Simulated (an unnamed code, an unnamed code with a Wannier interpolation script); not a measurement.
# From a coarse GW mesh to bands everywhere: K2PtBr6 (Fm-3m)

G0W0 gives levels on a mesh alone; what do the bands of K2PtBr6 (Fm-3m) look like between the points?

Program: the unnamed code. Level of theory: LDA, Wannier functions and G0W0, plane waves, PAW. Results are calculated unless marked as measured.

The database entry behind the starting cell is an old determination (1931), so it need not match the best structure at ambient conditions.

## (1) The starting structure

The structure is cubic, space group Fm-3m (No. 225). Conventional cell: a = 10.350 Å, b = 10.350 Å, c = 10.350 Å, α = 90.00°, β = 90.00°, γ = 90.00°. Nearest to K lie 12 Br at 3.66 Å. Pt has 6 Br at 2.48 Å nearest. Nearest to Br lie 1 Pt at 2.48 Å and 4 K at 3.66 Å. Farther neighbours and most contacts between anions are not listed.

Coordinates:

```cif
data_structure
_symmetry_space_group_name_H-M 'Fm-3m'
_symmetry_Int_Tables_number 225
_cell_length_a 10.3500
_cell_length_b 10.3500
_cell_length_c 10.3500
_cell_angle_alpha 90.000
_cell_angle_beta 90.000
_cell_angle_gamma 90.000
_cell_volume 1108.72
loop_
_atom_site_label
_atom_site_type_symbol
_atom_site_symmetry_multiplicity
_atom_site_Wyckoff_symbol
_atom_site_fract_x
_atom_site_fract_y
_atom_site_fract_z
_atom_site_occupancy
K1 K 8 c 0.25000 0.75000 0.75000 1
Pt1 Pt 4 a 0.00000 0.00000 0.00000 1
Br1 Br 24 e 0.24000 0.00000 0.00000 1
```

The cell and positions come from the Crystallography Open Database and are kept as given unless a step says otherwise. Spin-orbit coupling is left out unless a step names it.

## (2) LDA bands

Levels along a band path, at the cheap level, show where the edges lie and whether the meshes to come will hold them.

This step: DFT, LDA, plane waves, PAW; PAW set soft_1.

File input.yaml:

```yaml
crystal:
  lattice:
    - [0.0, 5.175, 5.175]
    - [5.175, 0.0, 5.175]
    - [5.175, 5.175, 0.0]
  atoms:
    - { symbol: K, position: [0.25, 0.25, 0.25] }
    - { symbol: K, position: [0.75, 0.75, 0.75] }
    - { symbol: Pt, position: [0.0, 0.0, 0.0] }
    - { symbol: Br, position: [0.76, 0.24, 0.24] }
    - { symbol: Br, position: [0.24, 0.76, 0.24] }
    - { symbol: Br, position: [0.24, 0.76, 0.76] }
    - { symbol: Br, position: [0.76, 0.24, 0.76] }
    - { symbol: Br, position: [0.24, 0.24, 0.76] }
    - { symbol: Br, position: [0.76, 0.76, 0.24] }
kpoints:
  mp_grid: { grid: [2, 2, 2] }
  band_path:
    path:
      - [[0.0, 0.0, 0.0], [0.5, 0.0, 0.5], [0.625, 0.25, 0.625]]
      - [[0.375, 0.375, 0.75], [0.0, 0.0, 0.0], [0.5, 0.5, 0.5], [0.5, 0.25, 0.75], [0.5, 0.0, 0.5]]
    npoints: 10
hamiltonian:
  xc: lda
  pseudopotentials: { kind: paw, paw: { folder: soft_1 }, xc_functional: pbe }
scf:
  occupations: { method: fermi_dirac, width: 0.02 }
  n_extra_bands: 147
output:
  eigenvalues: true
  fatbands: true
  write_density: true
  write_potential: true
  elf: true
  volumetric_format: npy
```

Started as:

```console
$ dft run input.yaml --threads 4 --pin off --max-ram 18432MiB --backend cpu --events-out ev --progress --plain --runs-dir out
```

Numbers of over 12 decimals in the logs are rounded to 6 here.

The log of the run:

```text
scf.n_extra_bands = 147 over 39 filled bands (N_el = 78.0): the run solves 186 bands
Engine: dft, aarch64-unknown-linux-gnu
Pseudopotentials: kind: paw
Pseudopotential: K, paw, valence charge 9, recommended cutoff 420 eV (normal), soft_1/K.paw
Pseudopotential: Pt, paw, valence charge 18, recommended cutoff 420 eV (normal), soft_1/Pt.paw
Pseudopotential: Br, paw, valence charge 7, recommended cutoff 420 eV (normal), soft_1/Br.paw
Functional definition: SPW92
  exchange = slater_x
  correlation = pw_c
Crystal: 9 atoms, lattice volume = 277.179 Å³
Basis set: ecut = 420 eV, 5521 PW (Γ)
Bands: 186, of which v1, the nominal top of the filled ones, is band 39 counted from 1 (38 counted from 0)
Symmetry: 48 space group operations
Space group: Fm-3m (ITA 225), of the structure as read, at distance tolerance 6.5e-5 Å
k-points: 3 of 8
Non-local potential: K, projectors of the file, l = 0: 3, l = 1: 2, l = 2: 2
Non-local potential: Pt, projectors of the file, l = 0: 3, l = 1: 2, l = 2: 2, l = 3: 1
Non-local potential: Br, projectors of the file, l = 0: 2, l = 1: 2, l = 2: 2
PAW form: soft (Blöchl's): semilocal exchange-correlation on the pseudo side does not see the compensation charge
PAW frozen core: K, regenerated for the run's functional, and the local potential with it (the file was generated under x = pbe(κ = 0.804, μ = 0.219515), c = pbe(β = 0.066725))
PAW frozen core: Pt, regenerated for the run's functional, and the local potential with it (the file was generated under x = pbe(κ = 0.804, μ = 0.219515), c = pbe(β = 0.066725))
PAW frozen core: Br, regenerated for the run's functional, and the local potential with it (the file was generated under x = pbe(κ = 0.804, μ = 0.219515), c = pbe(β = 0.066725))
PAW one-centre angular grid: K, 110 points (default); XC on 64 Gauss nodes
PAW one-centre angular grid: Pt, 590 points (default); XC on 64 Gauss nodes
PAW one-centre angular grid: Br, 110 points (default); XC on 64 Gauss nodes
Initial density: superposition of atomic densities (chi_scale 0.1, normalization cell, long waves kept (reshape's long-wave potential 0.01 eV rms))
Initial wavefunctions: pseudopotential atomic-orbital guess
Functional: x = slater, c = lda
SCF iter   1: F=—  HF=-31414.548929 eV  |F-HF|=—  |Δ(HF+E_count)|=         —  Δρ=4.59e-2  dr2=8.91e0  ethr=3.10e-3  ⟨swp⟩=4.7  Hψ=2449  notcnv=0  defer=267
preconditioner: auto → Resta (q_TF=auto, 2.209 Å⁻¹)  ε∞=1.5  [insulator: Δε(μ)=1.624 eV  Ē_g=26.737 eV  σ=0.020 eV  W_gap=1.00  n_scr=58 (ndim 8)  ℏωp=18.1 eV  f_vac=0.003  D(μ)=0.00/eV (n_scr^D=0)  ε∞_Penn≈1.5]
SCF iter   2: F=—  HF=-31411.422628 eV  |F-HF|=—  |Δ(HF+E_count)|=    3.13e0  Δρ=1.88e-2  dr2=1.82e0  ethr=3.10e-3  ⟨swp⟩=2.3  Hψ=763  notcnv=0  defer=416
SCF iter   3: F=—  HF=-31410.669457 eV  |F-HF|=—  |Δ(HF+E_count)|=   7.53e-1  Δρ=3.53e-3  dr2=6.51e-2  ethr=2.34e-3  ⟨swp⟩=2.7  Hψ=231  notcnv=0  defer=417
SCF iter   4: F=—  HF=-31410.644144 eV  |F-HF|=—  |Δ(HF+E_count)|=   2.53e-2  Δρ=9.72e-4  dr2=6.14e-3  ethr=8.35e-5  ⟨swp⟩=2.7  Hψ=658  notcnv=0  defer=426
SCF iter   5: F=—  HF=-31410.642562 eV  |F-HF|=—  |Δ(HF+E_count)|=   1.58e-3  Δρ=3.87e-4  dr2=1.95e-4  ethr=7.87e-6  ⟨swp⟩=2.0  Hψ=203  notcnv=0  defer=426
SCF iter   6: F=—  HF=-31410.642561 eV  |F-HF|=—  |Δ(HF+E_count)|=   5.84e-7  Δρ=3.83e-5  dr2=4.93e-6  ethr=2.51e-7  ⟨swp⟩=2.0  Hψ=223  notcnv=0  defer=426
SCF iter   7: F=—  HF=-31410.642375 eV  |F-HF|=—  |Δ(HF+E_count)|=   1.86e-4  Δρ=8.21e-6  dr2=1.33e-7  ethr=6.32e-9  ⟨swp⟩=2.3  Hψ=235  notcnv=0  defer=426
SCF iter   8: F=-31410.642375 eV  HF=-31410.642375 eV  |F-HF|=2.89e-9  |Δ(HF+E_count)|=   4.17e-8  Δρ=1.64e-6  dr2=6.24e-9  ethr=1.28e-10  ⟨swp⟩=15.3  Hψ=4886  notcnv=0
SCF 1 converged in 8 iterations: F = -31410.642375 eV  dr2 = 6.24e-9
[...]
NSCF: frozen V_eff on 62 k-points
SCF converged after 8 iterations
Free energy (F): -31410.642375 eV
Harris-Foulkes:  -31410.642375 eV  (|F-HF|=2.89e-9)
Internal energy: -31410.642375 eV  (E = F + TS)
E sigma→0 (E₀):  -31410.642375 eV
Fermi energy:    3.507907 eV
--- Per-component energies (eV) ---
  E_band       = -785.087780
  E_kinetic    = 1892.951100
  E_local      = -6260.583507  (includes V_loc(G=0)·N_el)
  E_nonlocal   = 561.125138
  E_hartree    = 2348.749478
  E_xc         = -1663.702493
  E_vxc        = -1253.576730  (∫ρ·V_xc dr)
  E_paw        = -24051.562064  (= ΣΔE_a)
  E_vpaw       = -422.503901  (= ΣTr[D̂ρ^β])
  E_aug_tail   = 0.001072  (compensation charges beyond the density's cutoff)
  E_ewald      = -4239.839075
  E_core_change = 2.217976  (= ΣΔE_core)
  E_smearing   = -0.000000  (= −TS)
  E_closure    = -0.000000  (closes the sum)
  Σ components = -31410.642375   (vs F -31410.642375, Δ=0.00e0)
--- Band table (eV) ---
  k-point 0: bands = [... 35 lower, 2.5553, 3.0559, 3.0559, 3.0559, 5.2795, 5.2795, 7.1159, 7.2519, ... 143 higher]
  k-point 1: bands = [... 35 lower, 2.4976, 2.5267, 2.5267, 2.6945, 4.9021, 4.9021, 8.6188, 8.9386, ... 143 higher]
  k-point 2: bands = [... 35 lower, 2.3609, 2.8029, 2.8029, 3.0298, 3.9551, 5.2630, 9.1480, 9.3426, ... 143 higher]
```

The job ended after 59 s (4 threads of Arm Neoverse V2, shared host; peak memory 2 GiB).

This step gave:

| Property | Result |
| --- | --- |
| filled bands | 39 |
| gap | 0.8993 eV |
| valence top at | Γ |
| conduction bottom at | X |
| least direct gap | 0.9254 eV |

The gap is indirect, with the least direct gap 0.03 eV higher.

Valence density in the ac plane of the conventional cell at fractional y = 0.000, with atoms of Pt and Br within 0.2 Å of it. It is the smooth field of the valence electrons, not physical close to the nuclei.

Values in units of 1e0 e/Å³, 13 rows by 16 columns, each cell a mean:
```
5.6 1.1 0.6 0.9 0.9 0.4 0.0 0.0 0.0 0.0 0.2 0.9 0.8 0.7 0.6 4.4
0.7 0.3 0.1 0.3 0.3 0.1 0.1 0.1 0.1 0.1 0.1 0.2 0.3 0.2 0.2 0.6
0.8 0.6 0.1 0.0 0.0 0.1 0.3 0.8 0.8 0.5 0.1 0.0 0.0 0.1 0.4 0.9
0.8 0.6 0.1 0.0 0.0 0.1 0.5 0.9 0.6 0.7 0.1 0.0 0.0 0.1 0.4 0.9
0.3 0.1 0.1 0.1 0.1 0.1 0.2 0.6 0.7 0.3 0.1 0.1 0.1 0.1 0.1 0.3
0.0 0.0 0.2 0.7 0.9 0.5 0.4 2.5 3.2 0.7 0.4 0.8 0.9 0.3 0.0 0.0
0.0 0.0 0.3 0.9 0.4 0.9 0.9 6.9 8.7 1.6 0.8 0.6 0.7 0.5 0.1 0.0
0.0 0.0 0.1 0.6 0.8 0.4 0.3 1.5 1.8 0.5 0.3 0.7 0.7 0.2 0.0 0.0
0.5 0.2 0.1 0.1 0.1 0.1 0.3 0.8 0.8 0.4 0.1 0.1 0.1 0.1 0.1 0.4
0.6 0.7 0.1 0.0 0.0 0.1 0.5 0.8 0.5 0.8 0.1 0.0 0.0 0.1 0.5 0.9
0.9 0.5 0.1 0.0 0.0 0.0 0.2 0.7 0.7 0.4 0.1 0.0 0.0 0.1 0.3 0.9
0.8 0.3 0.2 0.4 0.4 0.1 0.0 0.1 0.1 0.0 0.1 0.3 0.5 0.2 0.2 0.7
7.3 1.4 0.7 0.8 0.8 0.5 0.1 0.0 0.0 0.0 0.3 0.9 0.6 0.8 0.8 5.8
```
Columns run along a (10.3 Å), rows up along c (10.3 Å), edges of the conventional cell, whose origin can differ from the input's. Atoms in or near the plane, at fractional coordinates: Pt at (0.00, 0.00), Pt at (0.50, 0.50), Br at (0.24, 0.00), Br at (0.74, 0.50), Br at (0.76, 0.00), Br at (0.26, 0.50), Br at (0.00, 0.24), Br at (0.50, 0.74), Br at (0.50, 0.26), Br at (0.00, 0.76).

ELF in the ac plane of the conventional cell at fractional y = 0.000, with atoms of Pt and Br within 0.2 Å of it. It is the smooth field of the valence electrons, not physical close to the nuclei.

Values, 13 rows by 16 columns, each cell a mean:
```
0.48 0.32 0.61 0.60 0.67 0.70 0.16 0.01 0.01 0.08 0.58 0.74 0.56 0.70 0.32 0.48
0.49 0.30 0.22 0.61 0.69 0.29 0.15 0.37 0.40 0.21 0.20 0.62 0.68 0.30 0.23 0.46
0.48 0.77 0.33 0.08 0.08 0.20 0.72 0.74 0.65 0.79 0.33 0.07 0.08 0.20 0.71 0.61
0.50 0.86 0.44 0.04 0.03 0.28 0.80 0.51 0.34 0.84 0.44 0.04 0.03 0.28 0.81 0.63
0.59 0.38 0.13 0.42 0.49 0.18 0.33 0.61 0.64 0.42 0.15 0.41 0.49 0.17 0.29 0.57
0.05 0.05 0.49 0.83 0.76 0.63 0.28 0.40 0.40 0.29 0.52 0.76 0.81 0.64 0.12 0.04
0.00 0.11 0.63 0.57 0.22 0.71 0.35 0.53 0.56 0.33 0.68 0.33 0.40 0.73 0.21 0.01
0.11 0.06 0.41 0.82 0.83 0.56 0.24 0.36 0.36 0.26 0.44 0.79 0.85 0.56 0.09 0.09
0.70 0.53 0.16 0.28 0.33 0.13 0.43 0.69 0.67 0.54 0.17 0.28 0.33 0.12 0.43 0.69
0.38 0.87 0.49 0.04 0.02 0.32 0.84 0.49 0.29 0.86 0.49 0.04 0.02 0.32 0.84 0.56
0.60 0.69 0.24 0.13 0.16 0.15 0.61 0.75 0.73 0.71 0.24 0.12 0.16 0.16 0.60 0.66
0.40 0.25 0.30 0.72 0.79 0.41 0.10 0.24 0.26 0.11 0.27 0.74 0.78 0.41 0.21 0.39
0.54 0.33 0.66 0.48 0.53 0.72 0.19 0.01 0.01 0.09 0.61 0.66 0.39 0.70 0.34 0.51
```
Columns run along a (10.3 Å), rows up along c (10.3 Å), edges of the conventional cell, whose origin can differ from the input's. Atoms in or near the plane, at fractional coordinates: Pt at (0.00, 0.00), Pt at (0.50, 0.50), Br at (0.24, 0.00), Br at (0.74, 0.50), Br at (0.76, 0.00), Br at (0.26, 0.50), Br at (0.00, 0.24), Br at (0.50, 0.74), Br at (0.50, 0.26), Br at (0.00, 0.76).

## (3) Wannier functions (Br:4p Pt:5d) on 4×4×4

Localised functions give a small Hamiltonian that interpolates between mesh points at no cost.

This step: maximally localised Wannier functions, LDA, plane waves, PAW; PAW set soft_1.

input.yaml, the sections that differ from step 2:

```yaml
kpoints:
  mp_grid: { grid: [2, 2, 2] }
scf:
  occupations: { method: fixed }
  n_extra_bands: 147
output:
  wannier:
    kmesh: [4, 4, 4]
    projections: [{ species: Br, l: p, shell: 4 }, { species: Pt, l: d, shell: 5 }]
    minimise: true
    write_hr: true
    seedname: w
    conv_tol: 1.0e-06
    max_iter: 20000
    stability_check: false
    disentanglement:
      window: [-2.38, 7.86]
      frozen_window: [-2.38, 4.86]
      conv_tol: 1.0e-08
# crystal, hamiltonian: as in step 2
```

The log of the run:

```text
[...]
Crystal: 9 atoms, lattice volume = 277.179 Å³
Basis set: ecut = 420 eV, 5521 PW (Γ)
Bands: 186, of which v1, the nominal top of the filled ones, is band 39 counted from 1 (38 counted from 0)
Symmetry: 48 space group operations
[...]
k-points: 3 of 8
[...]
SCF iter   1: F=—  HF=-31414.548993 eV  |F-HF|=—  |Δ(HF+E_count)|=         —  Δρ=4.59e-2  dr2=8.91e0  ethr=3.10e-3  ⟨swp⟩=4.0  Hψ=1934  notcnv=0  defer=421
[...]
SCF iter   9: F=-31410.642375 eV  HF=-31410.642375 eV  |F-HF|=2.24e-9  |Δ(HF+E_count)|=   9.19e-8  Δρ=1.40e-6  dr2=5.35e-9  ethr=1.28e-10  ⟨swp⟩=16.7  Hψ=5125  notcnv=0
SCF 1 converged in 9 iterations: F = -31410.642375 eV  dr2 = 5.35e-9
[...]
NSCF: frozen V_eff on 11 k-points
the Wannier pass solved 11 of the 64 points of its mesh, and has the states at the others by symmetry: states obtained by the crystal's operations at points that were solved too leave a residual of 6.81e-13 eV (read by the count's bands and the next), within 6.67e-6 eV
SCF converged after 9 iterations
Free energy (F): -31410.642375 eV
[...]
Internal energy: -31410.642375 eV  (E = F + TS)
E sigma→0 (E₀):  -31410.642375 eV
Fermi energy:    3.055850 eV
[...]
--- Band table (eV) ---
  k-point 0: bands = [... 35 lower, 2.5553, 3.0559, 3.0559, 3.0559, 5.2795, 5.2795, 7.1158, 7.2519, ... 143 higher]
  k-point 1: bands = [... 35 lower, 2.4976, 2.5267, 2.5267, 2.6945, 4.9021, 4.9021, 8.6188, 8.9386, ... 143 higher]
  k-point 2: bands = [... 35 lower, 2.3609, 2.8029, 2.8029, 3.0298, 3.9551, 5.2630, 9.1480, 9.3426, ... 143 higher]
Wannier search: line search 1 of at most 20000: gauge-dependent spread (as the search counts it) 0.9089775 Å², largest recent change 7.5e-2 Å² against conv_tol 1.0e-6 Å², 0 stops escaped
```

Run time: 34 s. Hardware: 4 threads; peak memory 1.6 GiB.

w.win, one line in 2:

```text
! dft wannier90 interface
! states of the run's bands (counted from 1): 1-43
num_wann  = 23
conv_tol = 1e-6
dis_win_min = -2.38
dis_froz_min = -2.38
dis_num_iter = 10000
guiding_centres = true

Ang
                    5.175                      0.0                    5.175
end unit_cell_cart
begin atoms_frac
K                       0.75                     0.75                     0.75
Br                      0.76                     0.24                     0.24
Br                      0.24                     0.76                     0.76
Br                      0.24                     0.24                     0.76
end atoms_frac
mp_grid = 4 4 4
```

Numbers from this step:

| Quantity | Value |
| --- | --- |
| gauge-invariant spread | 35.72 Å² |
| diagonal spread | 5.80e-4 Å² |
| off-diagonal spread | 0.8214 Å² |
| total spread | 36.54 Å² |
| least projectability | 0.8001 |
| localisation steps | 16 |
| disentanglement steps | 3 |
| r.m.s. interpolation error | 4.24e-4 eV |
| r.m.s. error near the gap | 5.21e-4 eV |

Near the gap the model misses directly solved bands by 0.5 meV r.m.s. and by 5 meV at most in the window tested. This tests the starting bands, not the corrections carried with them.

Wannier functions, by row:

```csv
function,x (Å),y (Å),z (Å),spread (Å²),nearest atom,distance (Å)
1,2.47,5.175,5.175,1.672,Br4,0.014
2,2.43,5.175,5.175,1.812,Br4,0.054
3,2.47,5.175,5.175,1.672,Br4,0.014
4,5.175,2.47,5.175,1.672,Br5,0.014
5,5.175,2.47,5.175,1.672,Br5,0.014
6,5.175,2.43,5.175,1.812,Br5,0.054
7,7.88,5.175,5.175,1.672,Br6,0.014
8,7.92,5.175,5.175,1.812,Br6,0.054
9,7.88,5.175,5.175,1.672,Br6,0.014
10,5.175,7.88,5.175,1.672,Br7,0.014
11,5.175,7.88,5.175,1.672,Br7,0.014
12,5.175,7.92,5.175,1.812,Br7,0.054
13,5.175,5.175,2.43,1.812,Br8,0.054
14,5.175,5.175,2.47,1.672,Br8,0.014
15,5.175,5.175,2.47,1.672,Br8,0.014
16,5.175,5.175,7.92,1.812,Br9,0.054
17,5.175,5.175,7.88,1.672,Br9,0.014
18,5.175,5.175,7.88,1.672,Br9,0.014
19,0,0,0,1.297,Pt3,0
20,0,0,0,1.005,Pt3,0
21,0,0,0,1.005,Pt3,0
22,0,0,0,1.297,Pt3,0
23,0,0,0,1.005,Pt3,0
```

Frozen up to 1.80 eV; above it the model need not follow the bands. The electronic bands at the labelled points (eV, zero at the valence-band top):

```csv
point,band 36,band 37,band 38,band 39,band 40,band 41
Γ,-0.50,0.00,0.00,0.00,2.22,2.22
halfway,-0.47,-0.35,-0.35,-0.01,1.56,2.22
X,-0.69,-0.25,-0.25,-0.03,0.90,2.21
halfway,-0.68,-0.26,-0.26,-0.08,1.00,2.15
U,-0.65,-0.30,-0.29,-0.22,1.23,2.02
jump to K,-0.65,-0.30,-0.29,-0.22,1.23,2.02
halfway,-0.44,-0.41,-0.31,-0.18,1.87,1.96
Γ,-0.50,0.00,0.00,0.00,2.22,2.22
halfway,-0.53,-0.27,-0.27,-0.14,2.01,2.01
L,-0.56,-0.53,-0.53,-0.36,1.85,1.85
halfway,-0.50,-0.44,-0.37,-0.33,1.56,1.89
W,-0.51,-0.34,-0.34,-0.25,1.30,1.93
halfway,-0.60,-0.29,-0.25,-0.13,1.08,2.09
X,-0.69,-0.25,-0.25,-0.03,0.90,2.21
```

The same for Kohn-Sham, solved directly:

```csv
point,band 36,band 37,band 38,band 39,band 40,band 41
Γ,-0.50,0.00,0.00,0.00,2.22,2.22
X,-0.69,-0.25,-0.25,-0.03,0.90,2.21
U,-0.65,-0.30,-0.29,-0.22,1.23,2.01
K,-0.65,-0.30,-0.29,-0.22,1.23,2.01
Γ,-0.50,0.00,0.00,0.00,2.22,2.22
L,-0.56,-0.53,-0.53,-0.36,1.85,1.85
W,-0.51,-0.34,-0.34,-0.25,1.30,1.93
X,-0.69,-0.25,-0.25,-0.03,0.90,2.21
```

[end of part 1 of 2]

[Paths, hosts, dates, memory and timing lines, banners, echoed tables and standing remarks are left out of the program output.]

[Logs are printed without paths, hosts, clocks, repeated set-up lines and the standing remarks that a program may print on its own settings, such as how far it seeks lower states.]

[Runs of the session that timed out or met a known fault of the program may be left out.]

[Hosts, paths, dates, database ids (printed as entryN), source tags and the programs' standing remarks are cut or masked in the printed files.]
